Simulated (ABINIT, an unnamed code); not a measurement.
# A GW chain in ABINIT: Cu2O (Cuprite), part 3 of 3

How does a plane-wave GW calculation on Cu2O (Cuprite) run from the first input to the gap?

ABINIT 10.8.3; LDA and many-body steps on it, plane waves. Known limits of the many-body steps: not at the basis limit; d shell near the gap, gap tends to lie low; coarse k mesh.

So far. Step 4 (Empty states on the mesh, 4×4×4 mesh, 276 bands): On this mesh the gap is 0.508 eV. Step 5 (Screening, 4×4×4 mesh, 252 bands, screening to 174.2 eV): Local fields lower ε∞ by 6 %.

The database entry behind the starting cell differs from later determinations by our own check (0.1 to 0.3 % short, probably kX units), so it need not match the best structure at ambient conditions.

## (6) Self-energy, 4×4×4 mesh, 252 bands, screening to 174.2 eV

The self-energy is evaluated for the states that the input lists, and the levels follow from it, in one-shot runs by the linearised quasiparticle equation.

This step: G0W0 on LDA, plane waves, norm-conserving pseudopotentials.

Contents of run.abi:

```
acell 3*1.0 Angstrom
rprim 
  4.260000000000 0.000000000000 0.000000000000
  0.000000000000 4.260000000000 0.000000000000
  0.000000000000 0.000000000000 4.260000000000
ntypat 2
znucl 29 8
natom 6
typat 1 1 1 1 2 2
xred 
  0.250000000000 0.250000000000 0.250000000000
  0.250000000000 0.750000000000 0.750000000000
  0.750000000000 0.750000000000 0.250000000000
  0.750000000000 0.250000000000 0.750000000000
  0.000000000000 0.000000000000 0.000000000000
  0.500000000000 0.500000000000 0.500000000000
pp_dirpath "pseudos"
pseudos "Cu.upf, O.upf"
ecut 38
ngkpt 4 4 4
nshiftk 1
shiftk 0 0 0
kptopt 1
chksymbreak 0
istwfk *1
occopt 1
irdwfk 1
optdriver 4
nband 252
gwcalctyp 0
ecutsigx 38
symsigma 1
nkptgw 1
kptgw 
  0.0000000000 0.0000000000 0.0000000000
bdgw 
  42 47
ecuteps 6.4
irdscr 1
ppmodel 1
indata_prefix "in"
outdata_prefix "out"
tmpdata_prefix "tmp"
```

Launch:

```sh
$ OMP_NUM_THREADS=1 mpirun -n 4 abinit run.abi > log
```

Numbers of over 12 decimals in the logs are rounded to 6 here.

Log:

```text
.Version 10.8.3 of ABINIT. v10.8.2 released Aug 2026.

 Symmetries : space group Pn -3 m (#224); Bravais cP (primitive cubic)
[... echo of the input left out ...]
== DATASET  1 ==================================================================
-   mpi_nproc: 4, omp_nthreads: 1 (-1 if OMP is not activated)

--- !DatasetInfo
iteration_state: {dtset: 1, }
dimensions: {natom: 6, nkpt: 10, mband: 252, nsppol: 1, nspinor: 1, nspden: 1, mpw: 5904, }
cutoff_energies: {ecut:  38.0, pawecutdg:  -1.0, }
electrons: {nelect:   8.80000000E+01, charge:   0.00000000E+00, occopt:   1.00000000E+00, tsmear:   1.00000000E-02, }

 SIGMA: Calculation of the GW corrections

 Based on a program developped by R.W. Godby, V. Olevano, G. Onida, and L. Reining.
 Incorporated in ABINIT by V. Olevano, G.-M. Rignanese, and M. Torrent.
.Using double precision arithmetic ; gwpc =  8

[... cell and pseudopotentials left out ...]
--------------------------------------------------------------------------------

 ==== K-mesh for the wavefunctions ====
 Number of points in the irreducible wedge :    10
[... list of points left out ...]
 Together with 48 symmetry operations and time-reversal symmetry
 yields    64 points in the full Brillouin Zone.

 ==== Q-mesh for screening function ====
 Number of points in the irreducible wedge :    10
[... list of points left out ...]
 Together with 48 symmetry operations and time-reversal symmetry
 yields    64 points in the full Brillouin Zone.

 vcoul_init : cutoff-mode = AUXILIARY_FUNCTION
 q-points for optical limit:   1
     1)      0.000010    0.000020    0.000030
 setmesh: FFT mesh size selected  =    48x   48x   48
          total number of points  =       110592

 Number of electrons calculated from density =   88.0000; Expected =   88.0000
 average of density, n =  0.168678
 r_s =    1.1228
 omega_plasma =   39.6172 [eV]

 === KS Band Gaps ===
  >>>> For spin  1
   Minimum direct gap =   0.5079 [eV], located at k-point      :   0.0000  0.0000  0.0000
   Fundamental gap    =   0.5079 [eV], Top of valence bands at :   0.0000  0.0000  0.0000
                                       Bottom of conduction at :   0.0000  0.0000  0.0000
 SIGMA fundamental parameters:
 PLASMON POLE MODEL  1
 number of plane-waves for SigmaX                 5743
 number of plane-waves for SigmaC and W            437
 number of plane-waves for wavefunctions          5743
 number of bands                                   252
 number of independent spin polarizations            1
 number of spinorial components                      1
 number of k-points in IBZ                          10
 number of q-points in IBZ                          10
 number of symmetry operations                      48
 number of k-points in BZ                           64
 number of q-points in BZ                           64
 number of frequencies for dSigma/dE                 9
 frequency step for dSigma/dE [eV]                0.25
 number of omega for Sigma on real axis              0
 max omega for Sigma on real axis  [eV]           0.00
 zcut for avoiding poles [eV]                     0.10

 EPSILON^-1 parameters (SCR file):
 dimension of the eps^-1 matrix on file            437
 dimension of the eps^-1 matrix used               437
 number of plane-waves for wavefunctions          5743
 number of bands                                   252
 number of q-points in IBZ                          10
 number of frequencies                               2
 number of real frequencies                          1
 number of imag frequencies                          1

 matrix elements of self-energy operator (all in [eV])

 Perturbative Calculation

--- !SelfEnergy_ee
iteration_state: {dtset: 1, }
kpoint     : [   0.000,    0.000,    0.000, ]
spin       : 1
KS_gap     :    0.508
QP_gap     :    1.389
Delta_QP_KS:    0.881
data: !SigmaeeData |
     Band     E0 <VxcDFT>   SigX SigC(E0)      Z dSigC/dE  Sig(E)    E-E0       E
       42   5.725 -29.288 -35.274   6.030   0.753  -0.327 -29.255   0.033   5.758
       43   5.725 -29.288 -35.274   6.030   0.753  -0.327 -29.255   0.033   5.758
       44   5.725 -29.288 -35.274   6.030   0.753  -0.327 -29.255   0.033   5.758
       45   6.232 -27.936 -25.506  -1.228   0.760  -0.316 -27.022   0.914   7.147
       46   6.919 -10.402  -6.506  -3.633   0.825  -0.213 -10.185   0.217   7.136
       47   6.919 -10.402  -6.506  -3.633   0.825  -0.213 -10.185   0.217   7.136

== END DATASET(S) ==============================================================
================================================================================

 -outvars: echo values of variables after computation  --------
           etotal      0.0000000000E+00
            nband         252
             nkpt          10
          spgroup         224
 [... the other variables as echoed above ...]

 Calculation completed.
```

This step gave:

```
G0W0 gap on the points computed              : 1.378 eV
starting gap on the mesh                     : 0.5080 eV
k of the valence top                         : 0, 0, 0
k of the conduction bottom                   : 0, 0, 0
Z at the valence top                         : 0.753
Z at the conduction bottom                   : 0.825
least direct G0W0 gap on the computed points : 1.378 eV
```

The gap on the mesh goes from 0.51 eV to 1.38 eV, a correction of +0.87 eV.

Limits: finite bands, cutoff and mesh; d shell near the gap, gap tends to lie low; coarse k mesh. v1 is the top filled band, c1 the lowest empty one. Levels before and after the correction, in eV, zero at the valence-band top of each column:

|  | conduction bottom | valence top |
| --- | --- | --- |
| Kohn-Sham | 0.51 | 0.00 |
| G0W0 | 1.38 | 0.00 |

|  | level | energy (eV) |
| --- | --- | --- |
| Kohn-Sham | Γ v3-v1 | 0.000 |
| Kohn-Sham | Γ c1 | 0.508 |
| Kohn-Sham | Γ c2-c3 | 1.194 |
| G0W0 | Γ v3-v1 | 0.000 |
| G0W0 | Γ c1 | 1.389 |
| G0W0 | Γ c2-c3 | 1.378 |

## (8) Results

| Item | Value |
| --- | --- |
| LDA gap | 0.51 eV, direct |
| G0W0 gap on the mesh | 1.38 eV |
| GW settings | 4×4×4 mesh, 252 bands, screening to 174.2 eV, Godby-Needs plasmon pole |
| known limits | not at the basis limit; d shell near the gap, gap tends to lie low; coarse k mesh |

G0W0 moves the gap on the mesh from 0.51 eV to 1.38 eV (+0.87 eV), with Z of 0.75 and 0.82 at the edges. Local fields lower the RPA ε∞ on this mesh from 12.10 to 11.39. Only 1 of the mesh's irreducible points was corrected, so a valley elsewhere could overtake. The dearest step here is «screening». Bands and cutoff are finite, so the gap is not at the basis limit. The miss can reach some tenths of an eV and take either sign; the mesh is an error of its own. In the G0W0 run levels were corrected at 1 k point alone, so a gap called «on the mesh» is the least over those, and an edge elsewhere would be missed. The 4×4×4 mesh is coarse for this cell, which bears on the long-range parts of exchange and screening. A d shell, filled or nearly so, lies near the gap. One-shot GW converges very slowly in bands there, not always from below, and on a semilocal start the gap tends to come out low; starts rich in exact exchange can overshoot instead.

[Paths, hosts, dates, memory and timing lines, banners, echoed tables and standing remarks are left out of the program output.]

[Logs are printed without paths, hosts, clocks, repeated set-up lines and the standing remarks that a program may print on its own settings, such as how far it seeks lower states.]

[Runs of the session that timed out or met a known fault of the program may be left out.]

[Hosts, paths, dates, database ids (printed as entryN), source tags and the programs' standing remarks are cut or masked in the printed files.]

[G0W0 gaps are taken among the corrected bands and points alone; a level outside them can change the order at an edge.]

[Where the unnamed code stands beside ABINIT at settings called matched, ABINIT's density can come from a denser mesh and the files from another edition; pairs whose starting gaps differed by over 0.03 eV were left out, so agreement reads better than it is.]
